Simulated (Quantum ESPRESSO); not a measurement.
# ZrS2 (P-3m1): zone-centre phonons, part 3 of 3

Which modes does ZrS2 (P-3m1) have at the zone centre?

Quantum ESPRESSO 7.5; DFT LDA, scalar-relativistic, plane waves, PseudoDojo norm-conserving pseudopotentials.

So far. Step 5 (Linear response at Γ): The acoustic modes at Γ come out as far as 0.7 cm⁻¹ from zero, where they should vanish, a small numerical error; the Born charges miss their sum rule by 0.085 e, too much: mesh or cutoff is short for the field response. Step 6 (Modes with the sum rule): The rule moves no optical mode by more than 0.1 cm⁻¹. The relaxed cell has a = 3.596, c = 5.653 Å (conventional setting).

### 7. The LO-TO splitting (1 0 0)

A longitudinal polar mode sets up a macroscopic field that stiffens it; the term hangs on the direction from which q goes to zero.

The input, dynmat.in:

```
&INPUT
  fildyn = 'g.dyn'
  asr    = 'crystal'
  fileig = 'dynmat.eig'
  q(1)   = 1.0
  q(2)   = 0.0
  q(3)   = 0.0
/
```

Launch:

```sh
dynmat.x -in dynmat.in > dynmat.out
```

The program printed:

```text
[banner, memory and clock lines left out]
Program DYNMAT v.7.5

     Reading Dynamical Matrix from file g.dyn
     ...Force constants read
     ...epsilon and Z* read
     Acoustic Sum Rule: || Z*(ASR) - Z*(orig)|| =    6.949581E-02
     Acoustic Sum Rule: ||dyn(ASR) - dyn(orig)||=    9.359099E-06

     Polarizability (A^3 units)
     multiply by 0.216565 for Clausius-Mossotti correction
        65.524876   -0.000000    0.000000
        -0.000000   65.524876   -0.000000
         0.000000    0.000000   32.962849

     IR activities are in (D/A)^2/amu units

# mode   [cm-1]    [THz]      IR
    1     -0.00   -0.0000    0.0000
    2      0.00    0.0000    0.0000
    3      0.00    0.0000    0.0000
    4    163.78    4.9100   32.3150
    5    255.38    7.6562    0.0000
    6    255.38    7.6562    0.0000
    7    321.03    9.6242    0.0000
    8    323.34    9.6936   32.3150
    9    326.12    9.7769    3.1060

[end of the log left out, with the tail of the file of modes that dynmat.x writes under the same name]
```

Run time: 0.46 s. Hardware: 1 thread of Arm Neoverse V1, shared host.

This step gave:

* highest mode moved by the LO-TO term: 323.3 cm⁻¹

Zone-centre frequencies as printed; negative means imaginary. Modes:

```tsv
mode	frequency (cm⁻¹)
1	0
2	0
3	0
4	163.8
5	255.4
6	255.4
7	321
8	323.3
9	326.1
```

The field moves one mode, from 164 to 323 cm⁻¹; the others stay.

### 8. The LO-TO splitting (0 0 1)

The input, dynmat.in:

```
&INPUT
  fildyn = 'g.dyn'
  asr    = 'crystal'
  fileig = 'dynmat.eig'
  q(1)   = 0.0
  q(2)   = 0.0
  q(3)   = 1.0
/
```

Launch:

```sh
dynmat.x -in dynmat.in > dynmat.out
```

The program printed:

```text
[banner, memory and clock lines left out]
Program DYNMAT v.7.5

     Reading Dynamical Matrix from file g.dyn
     ...Force constants read
     ...epsilon and Z* read
     Acoustic Sum Rule: || Z*(ASR) - Z*(orig)|| =    6.949581E-02
     Acoustic Sum Rule: ||dyn(ASR) - dyn(orig)||=    9.359099E-06

     Polarizability (A^3 units)
     multiply by 0.216565 for Clausius-Mossotti correction
        65.524876   -0.000000    0.000000
        -0.000000   65.524876   -0.000000
         0.000000    0.000000   32.962849

     IR activities are in (D/A)^2/amu units

# mode   [cm-1]    [THz]      IR
    1      0.00    0.0000    0.0000
    2      0.00    0.0000    0.0000
    3      0.00    0.0000    0.0000
    4    163.78    4.9100   32.3150
    5    163.78    4.9100   32.3150
    6    255.38    7.6562    0.0000
    7    255.38    7.6562    0.0000
    8    321.03    9.6242    0.0000
    9    346.74   10.3949    3.1060

[end of the log left out, with the tail of the file of modes that dynmat.x writes under the same name]
```

Elapsed: 0.46 s, on 1 thread.

Numbers from this step:

```yaml
highest_mode_moved_by_the_lo_to_term: 346.7 cm⁻¹
```

Zone-centre frequencies as printed; negative means imaginary. Modes:

```tsv
mode	frequency (cm⁻¹)
1	0
2	0
3	0
4	163.8
5	163.8
6	255.4
7	255.4
8	321
9	346.7
```

The field moves one mode, from 326 to 347 cm⁻¹; the others stay.

### 9. The LO-TO splitting (1 1 1)

The input, dynmat.in:

```
&INPUT
  fildyn = 'g.dyn'
  asr    = 'crystal'
  fileig = 'dynmat.eig'
  q(1)   = 1.0
  q(2)   = 1.0
  q(3)   = 1.0
/
```

Launch:

```sh
dynmat.x -in dynmat.in > dynmat.out
```

The program printed:

```text
[banners, grids, parts of the stress and lines that vanish by symmetry left out]
[banner, memory and clock lines left out]
Program DYNMAT v.7.5

     Reading Dynamical Matrix from file g.dyn
     ...Force constants read
     ...epsilon and Z* read
     Acoustic Sum Rule: || Z*(ASR) - Z*(orig)|| =    6.949581E-02
     Acoustic Sum Rule: ||dyn(ASR) - dyn(orig)||=    9.359099E-06

     Polarizability (A^3 units)
     multiply by 0.216565 for Clausius-Mossotti correction
        65.524876   -0.000000    0.000000
        -0.000000   65.524876   -0.000000
         0.000000    0.000000   32.962849

     IR activities are in (D/A)^2/amu units

# mode   [cm-1]    [THz]      IR
    1     -0.00   -0.0000    0.0000
    2      0.00    0.0000    0.0000
[...]
8    321.03    9.6242    0.0000
    9    340.29   10.2016    8.6507

[end of the log left out, with the tail of the file of modes that dynmat.x writes under the same name]
```

It took 0.46 s on 1 thread.

Read from the output:

| Item | Value |
| --- | --- |
| highest mode moved by the LO-TO term | 340.3 cm⁻¹ |

Zone-centre frequencies as printed; negative means imaginary. Modes:

```tsv
mode	frequency (cm⁻¹)
1	0
2	0
3	0
4	163.8
5	255.4
6	255.4
7	285.6
8	321
9	340.3
```

The field moves 2 modes; the highest of them now lies at 340 cm⁻¹, where the highest that moved away lay at 326.

### 10. Outcome

```json
{"space group after relaxation": "P-3m1", "volume per atom": "21.1 Å³", "gap on the k-mesh": "0.507 eV", "highest optical zone-centre mode (no LO-TO term)": "326.1 cm⁻¹", "lowest optical zone-centre mode": "163.8 cm⁻¹", "highest mode moved by the LO-TO term (probably not converged in the k mesh)": "346.7 cm⁻¹", "mean high-frequency dielectric constant (probably not converged in the k mesh)": "11.9", "largest Born charge in size (third of the trace) (probably not converged in the k mesh)": "5.57 e", "mean static dielectric constant (probably not converged in the k mesh)": "39.2", "imaginary optical modes at the zone centre (no q mesh in this session)": "none"}
```

In words: At the LDA level the optical modes of ZrS2 (P-3m1) at the zone centre (no LO-TO term) run from 164 to 326 cm⁻¹. Along the directions run, the highest mode that the macroscopic field moves lies at 347 cm⁻¹. Lattice motion raises the mean dielectric constant from 11.85 to 39.24. The Born charges miss their sum rule by 0.085 e, a sign that the k mesh or the cutoff is short for the field response. ε∞, the Born charges and what follows from them are probably not converged in the k mesh. Of the 6 optical modes, 3 are infrared active alone and 3 are Raman active alone; inversion symmetry keeps the two sets apart. Left out of this account: PBE with PseudoDojo NC, since it is gradient-corrected and no frozen-mode check or second program bears its response out. What is said of the levels holds for those shown. These are harmonic frequencies at zero temperature: anharmonic shifts and linewidths and thermal expansion are left out. The structure comes from a database and need not be the phase that is stable at ambient conditions.

Calculation against experiment:

| quantity | measured | LDA PseudoDojo norm-conserving, Quantum ESPRESSO |
| --- | --- | --- |
| lattice constant a (Å) | 3.663 | 3.596 (-1.8 %) |
| lattice constant c (Å) | 5.821 | 5.653 (-2.9 %) |
| band gap (gap on the k-mesh) (eV) | 1.68 | 0.51 (-1.17 eV) |
| Raman mode, Eg in-plane (cm⁻¹) | 248.8 | 255 (+2.7 %) |
| Raman mode, A1g out-of-plane (cm⁻¹) | 332.7 | 321 (-3.5 %) |

Measured values from arxiv:2212.01429 (2022), arxiv:2210.12074 (2022) and pmc:11193816 (2024).

Verdict: The lattice constant a is off by -1.8 %: a clear miss. The lattice constant c is off by -2.9 %: a clear miss. The band gap is off by -1.17 eV. Local and semilocal functionals usually give gaps below the measured ones. The computed gap is read on a k-mesh, which can miss the band edges. Zero-point and thermal motion shift the measured gap. The Raman mode is off by +2.7 %: good agreement. The Raman mode is off by -3.5 %: fair agreement. The grades are ours: good and fair within 0.7 and 1.5 % for the lattice constant a, 0.8 and 2 % for the lattice constant c and 3 and 7 % for the Raman mode. For lattice constants and Raman mode the calculation has a static lattice, without zero-point motion or thermal expansion. Limits of convergence are named above.

[Host names and launcher messages were left out of these logs when they were recorded.]

[Logs are printed without paths, hosts, clocks, repeated set-up lines and the standing remarks that a program may print on its own settings, such as how far it seeks lower states.]

[Hosts, paths, dates, database ids (printed as entryN), source tags and the programs' standing remarks are cut or masked in the printed files.]
